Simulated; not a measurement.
## SiCO4 (model structure): second-harmonic generation and kin

How strongly does SiCO4 (model structure) double the frequency of light? The structure is a model built here, which may or may not match a known phase. It was built so: 1 of the 2 C atoms of the cell replaced by Si in the I-42d structure of CO2.

Main program and level: unnamed code; DFT, PBE, plane-wave PAW, default files, scalar-relativistic, independent-particle optical response without local fields.

This is a report of a sequence of runs, with most program output left out.

### Step 1. Set-up

Symmetry: I-4, No. 82, tetragonal system. The conventional cell has a = 3.821 Å, b = 3.821 Å, c = 6.367 Å, α = 90.00°, β = 90.00°, γ = 90.00°. Si has 4 O at 1.49 Å nearest. Nearest to O lie 1 Si at 1.49 Å and 1 C at 1.49 Å. Nearest to C lie 4 O at 1.49 Å. 1 of the 2 C atoms of the cell replaced by Si in the I-42d structure of CO2. Farther neighbours and most contacts between anions are not listed.

### Step 2. Relaxation

The structure was built or cut out here, so it is relaxed before any spectrum is computed.

This step: DFT, PBE, plane-wave PAW, default files, scalar-relativistic, relaxation.

File input.yaml:

```yaml
crystal:
  lattice:
    - [-1.9103732, 1.9103732, 3.18327404]
    - [1.9103732, -1.9103732, 3.18327404]
    - [1.9103732, 1.9103732, -3.18327404]
  atoms:
    - { symbol: Si, position: [0.75, 0.25, 0.5] }
    - { symbol: O, position: [0.089, 0.625, 0.964] }
    - { symbol: O, position: [0.875, 0.911, 0.536] }
    - { symbol: O, position: [0.661, 0.125, 0.036] }
    - { symbol: O, position: [0.375, 0.339, 0.464] }
    - { symbol: C, position: [0.0, 0.0, 0.0] }
kpoints:
  mp_grid: { grid: [8, 8, 8] }
scf:
  occupations: { method: fermi_dirac, width: 0.05 }
hamiltonian:
  xc: pbe
  pseudopotentials: { kind: paw }
output:
  forces: true
  stress: true
relax:
  f_tol: 0.02
  max_steps: 50
  cell: {}
```

On the command line:

```sh
$ dft run input.yaml --threads 2 --pin off --max-ram 5120MiB --backend cpu --events-out ev --progress --plain --runs-dir out
```

Wall time 23 s (2 threads of AMD EPYC 9R45, shared host); peak memory 0.52 GiB; 45 s of CPU time.

The steps of the relaxation:

| step | energy less that of the first step (eV) | largest force component (eV/Å) | pressure (GPa) | volume (Å³) |
| --- | --- | --- | --- | --- |
| 1 | 0.0000 | 7.4087 | 55.03 | 46.47 |
| 2 | -3.0515 | 3.5800 | 18.98 | 52.52 |
| 3 | -3.3694 | 3.4175 | 19.83 | 57.18 |
| 4 | -3.9570 | 0.7426 | -2.62 | 59.54 |
| 5 | -3.9938 | 0.2885 | -1.27 | 59.12 |
| 6 | -4.0004 | 0.0064 | -0.02 | 59.07 |
| 7 | -4.0006 | 0.0020 | 0.03 | 59.04 |
| 8 | -4.0006 | 0.0030 | -0.01 | 59.05 |
| 9* | -4.2773 | 0.0260 | 5.87 | 59.05 |
| 10 | -4.3457 | 0.0119 | 3.09 | 61.50 |
| 11 | -4.3522 | 0.0080 | 0.20 | 64.02 |
| 12 | -4.3511 | 0.0070 | -0.02 | 64.18 |
| 13 | -4.3502 | 0.1065 | 0.51 | 64.18 |
| 14 | -4.3509 | 0.0026 | 0.00 | 64.20 |
| 15* | -4.3989 | 0.0046 | 0.32 | 64.20 |
| 16 | -4.3990 | 0.0067 | 0.02 | 64.64 |
| 17* | -4.4013 | 0.0069 | 0.03 | 64.64 |
| 18 | -4.4009 | 0.0003 | 0.00 | 64.75 |
| 19* | -4.4015 | 0.0003 | 0.00 | 64.75 |

Relaxation steps marked * repeat the geometry before them on a plane-wave basis chosen anew for their cell, so energy and pressure can jump there. Relaxation step 13 was tried and not accepted.

The run keeps the 4 symmetry operations that it works with, so distortions that break them were not tested.

```
     cell as run  before   after   change
           a (Å)   4.175   4.550   +9.0 %
           b (Å)   4.175   4.550   +9.0 %
           c (Å)   4.175   4.550   +9.0 %
           α (°)  125.54  121.75   -3.0 %
           β (°)  125.54  121.75   -3.0 %
           γ (°)   80.64   86.99   +7.9 %
volume (Å³/atom)    7.74   10.79  +39.3 %
```

The atoms that moved most (Å, as changes of fractional coordinates times the final cell):

| atom | dx | dy | dz | length |
| --- | --- | --- | --- | --- |
| O4 | -0.137 | 0.325 | 0.044 | 0.355 |
| O3 | 0.325 | 0.137 | -0.044 | 0.355 |
| O2 | 0.137 | -0.325 | 0.044 | 0.355 |
| O5 | -0.325 | -0.137 | -0.044 | 0.355 |

The relaxed structure:

```xyz
6
Lattice="-2.2146 2.2146 3.3009 2.2146 -2.2146 3.3009 2.2146 2.2146 -3.3009" Properties=species:S:1:pos:R:3 pbc="T T T"
Si    0.0000    2.2146    1.6505
O     3.4592    0.6233   -0.7807
O     1.5913    1.2446    4.0817
O    -1.2446    1.5913    2.5202
O     0.6233    0.9699    0.7807
C     0.0000    0.0000    0.0000
```

The relaxation ends with a largest force component of 2.8e-4 eV/Å and a pressure of 0.00 GPa.

### Step 3. Ground state and bands

First the ground state: is it a metal or has it a gap?

This step: DFT, PBE, plane-wave PAW, default files, scalar-relativistic, ground state.

File input.yaml:

```yaml
crystal:
  lattice:
    - [-2.21456781, 2.21456781, 3.3009129476]
    - [2.21456781, -2.21456781, 3.3009129476]
    - [2.21456781, 2.21456781, -3.3009129476]
  atoms:
    - { symbol: Si, position: [0.75, 0.25, 0.5] }
    - { symbol: O, position: [0.0224568369, 0.6627492716, 0.9217305169] }
    - { symbol: O, position: [0.89927368, 0.9775431631, 0.6402924347] }
    - { symbol: O, position: [0.7410187547, 0.10072632, 0.0782694831] }
    - { symbol: O, position: [0.3372507284, 0.2589812453, 0.3597075653] }
    - { symbol: C, position: [0.0, 0.0, 0.0] }
kpoints:
  mp_grid: { grid: [7, 7, 7] }
  band_path:
    path:
      - [[0.0, 0.0, 0.0], [0.0, 0.0, 0.5], [-0.22505042, 0.22505042, 0.5], [-0.36252521, 0.36252521, 0.36252521], [0.0, 0.0, 0.0], [0.5, 0.5, -0.5], [0.36252521, 0.63747479, -0.36252521], [0.0, 0.5, 0.0], [0.25, 0.25, 0.25], [0.5, 0.5, -0.22505042], [0.5, 0.5, -0.5]]
      - [[0.0, 0.0, 0.5], [0.25, 0.25, 0.25]]
    npoints: 6
scf:
  occupations: { method: fermi_dirac, width: 0.05 }
  n_extra_bands: 10
hamiltonian:
  xc: pbe
  pseudopotentials: { kind: paw }
output:
  forces: true
  stress: true
  populations: true
  write_bands: true
```

Wall time 2.4 s (2 threads); peak memory 0.46 GiB.

Numbers from this step:

```
free energy                  : -3157.3827 eV
Fermi energy                 : 6.276 eV
gap by band count            : 6.909 eV
electrons                    : 32
symmetry operations          : 4
pressure                     : 0.004632 GPa
gap on the k-mesh            : 6.909 eV
volume                       : 64.75 Å³
gap on the path              : 6.889 eV
least direct gap on the path : 7.172 eV
```

There is a gap, 6.89 eV on the path. The cell is left with a pressure of 0.0 GPa after its relaxation.

### Step 4. Spectrum

The spectrum is a sum over vertical transitions between filled and empty bands at the fixed density, so many empty bands are needed.

This step: DFT, PBE, plane-wave PAW, default files, scalar-relativistic, independent-particle optical response without local fields.

input.yaml, the sections that differ from step 3:

```yaml
kpoints:
  mp_grid: { grid: [7, 7, 7] }
scf:
  occupations: { method: fixed }
output:
  optics:
    e_range: [0, 25]
    de: 0.05
    sigma: 0.1
    nscf_kmesh: { grid: [8, 8, 8] }
    bands: auto
# crystal, hamiltonian: as in step 3
```

Wall time 23 s (2 threads); peak memory 1.4 GiB.

Read-outs, printed or worked out from the files:

```
electronic dielectric constant ε∞, mean over x, y and z (by symmetry where fewer were run) : 2.821
absorption onset, first axis (α over 10⁴ cm⁻¹, or the direct gap if that lies higher)      : 7.840 eV
main peak of Im epsilon, first axis                                                        : 9.233 eV
least direct gap on the mesh                                                               : 7.172 eV
bands summed                                                                               : 73
spectra valid up to                                                                        : 48.55 eV
program's estimate of the k-sum error in Im epsilon                                        : 0.11 %
electrons in the f-sum                                                                     : 24.10
```

The Im ε has structure finer than the step of the table below, so its rows give means over 1 eV, whole bins alone (the curve runs from 0 to 25 eV). Peaks (eV: height): E ∥ x or y 9.2: 5.22, 12.4: 2.95, 15.3: 4.30, 16.1: 3.51, 16.9: 3.39, 17.9: 2.59; E ∥ z 9.3: 5.98, 11.1: 4.21, 15.4: 4.28, 18.0: 2.69.

Im ε against photon energy; means over each step:

| photon energy (eV) | E ∥ x or y | E ∥ z |
| --- | --- | --- |
| 6 | 0 | 0 |
| 7 | 0.00338 | 0.00222 |
| 8 | 0.452 | 0.574 |
| 9 | 3.77 | 3.58 |
| 10 | 4.02 | 3.23 |
| 11 | 2.67 | 3.78 |
| 12 | 2.33 | 2.38 |
| 13 | 2.39 | 1.77 |
| 14 | 2.50 | 1.52 |
| 15 | 2.95 | 2.47 |
| 16 | 3.10 | 2.72 |
| 17 | 2.37 | 1.86 |
| 18 | 2.08 | 2.35 |
| 19 | 1.35 | 1.89 |
| 20 | 1.16 | 1.66 |
| 21 | 1.09 | 1.01 |
| 22 | 0.732 | 0.786 |
| 23 | 0.695 | 0.794 |
| 24 | 0.757 | 0.734 |

### Step 5. Second-order susceptibility

Perturbation theory gives the static χ(2) as a third derivative of the energy, with local fields and without empty bands; it vanishes with a centre of inversion.

This step: DFT, PBE, plane-wave PAW, default files, scalar-relativistic, static second-order response by perturbation theory.

Edit input.yaml of step 4 so:

```diff
@@ -19,8 +19,3 @@
   pseudopotentials: { kind: paw }
-output:
-  optics:
-    e_range: [0, 25]
-    de: 0.05
-    sigma: 0.1
-    nscf_kmesh: { grid: [8, 8, 8] }
-    bands: auto
+dielectric:
+  raman: true
```

Elapsed: 2.1 min, on 2 threads; peak memory 1.4 GiB; 4.2 min of CPU time.

Read-outs, printed or worked out from the files:

```
largest chi(2) component at low energy : 2.792 pm/V
```

Static second-order susceptibility; symmetry ties some of these components together. Chi2, by row:

| component | χ(2) (pm/V) | d (pm/V) |
| --- | --- | --- |
| xxz | 0.26 | 0.13 |
| xyz | 2.79 | 1.4 |
| yyz | -0.26 | -0.13 |

### Step 6. What came out

| Quantity | Value |
| --- | --- |
| gap on the path | 6.89 eV |
| least direct gap on the path | 7.17 eV |
| electronic dielectric constant ε∞, mean over x, y and z (by symmetry where fewer were run) (independent particles) | 2.82 |
| absorption onset, first axis (α over 10⁴ cm⁻¹, or the direct gap if that lies higher) | 7.84 eV |
| main peak of Im epsilon, first axis | 9.23 eV |
| largest chi(2) component at low energy (second-order susceptibility) | 2.79 pm/V |

What this shows: The largest component at low energy is 2.79 pm/V. In the base spectrum excitons and phonon-assisted transitions are missing, and so are local fields; PBE gaps are as a rule too small, which pulls the onset down and ε∞ up. In the base run ε includes the program's bounded estimate of what the bands above those summed add. The cell grew by 39 % in the relaxation, which can come from the guessed start or, where layers or molecules are weakly bound, from the missing dispersion term; a larger cell lowers ε.

[Logs are printed without paths, hosts, clocks, repeated set-up lines and the standing remarks that a program may print on its own settings, such as how far it seeks lower states.]

[Hosts, paths, dates, database ids (printed as entryN), source tags and the programs' standing remarks are cut or masked in the printed files.]
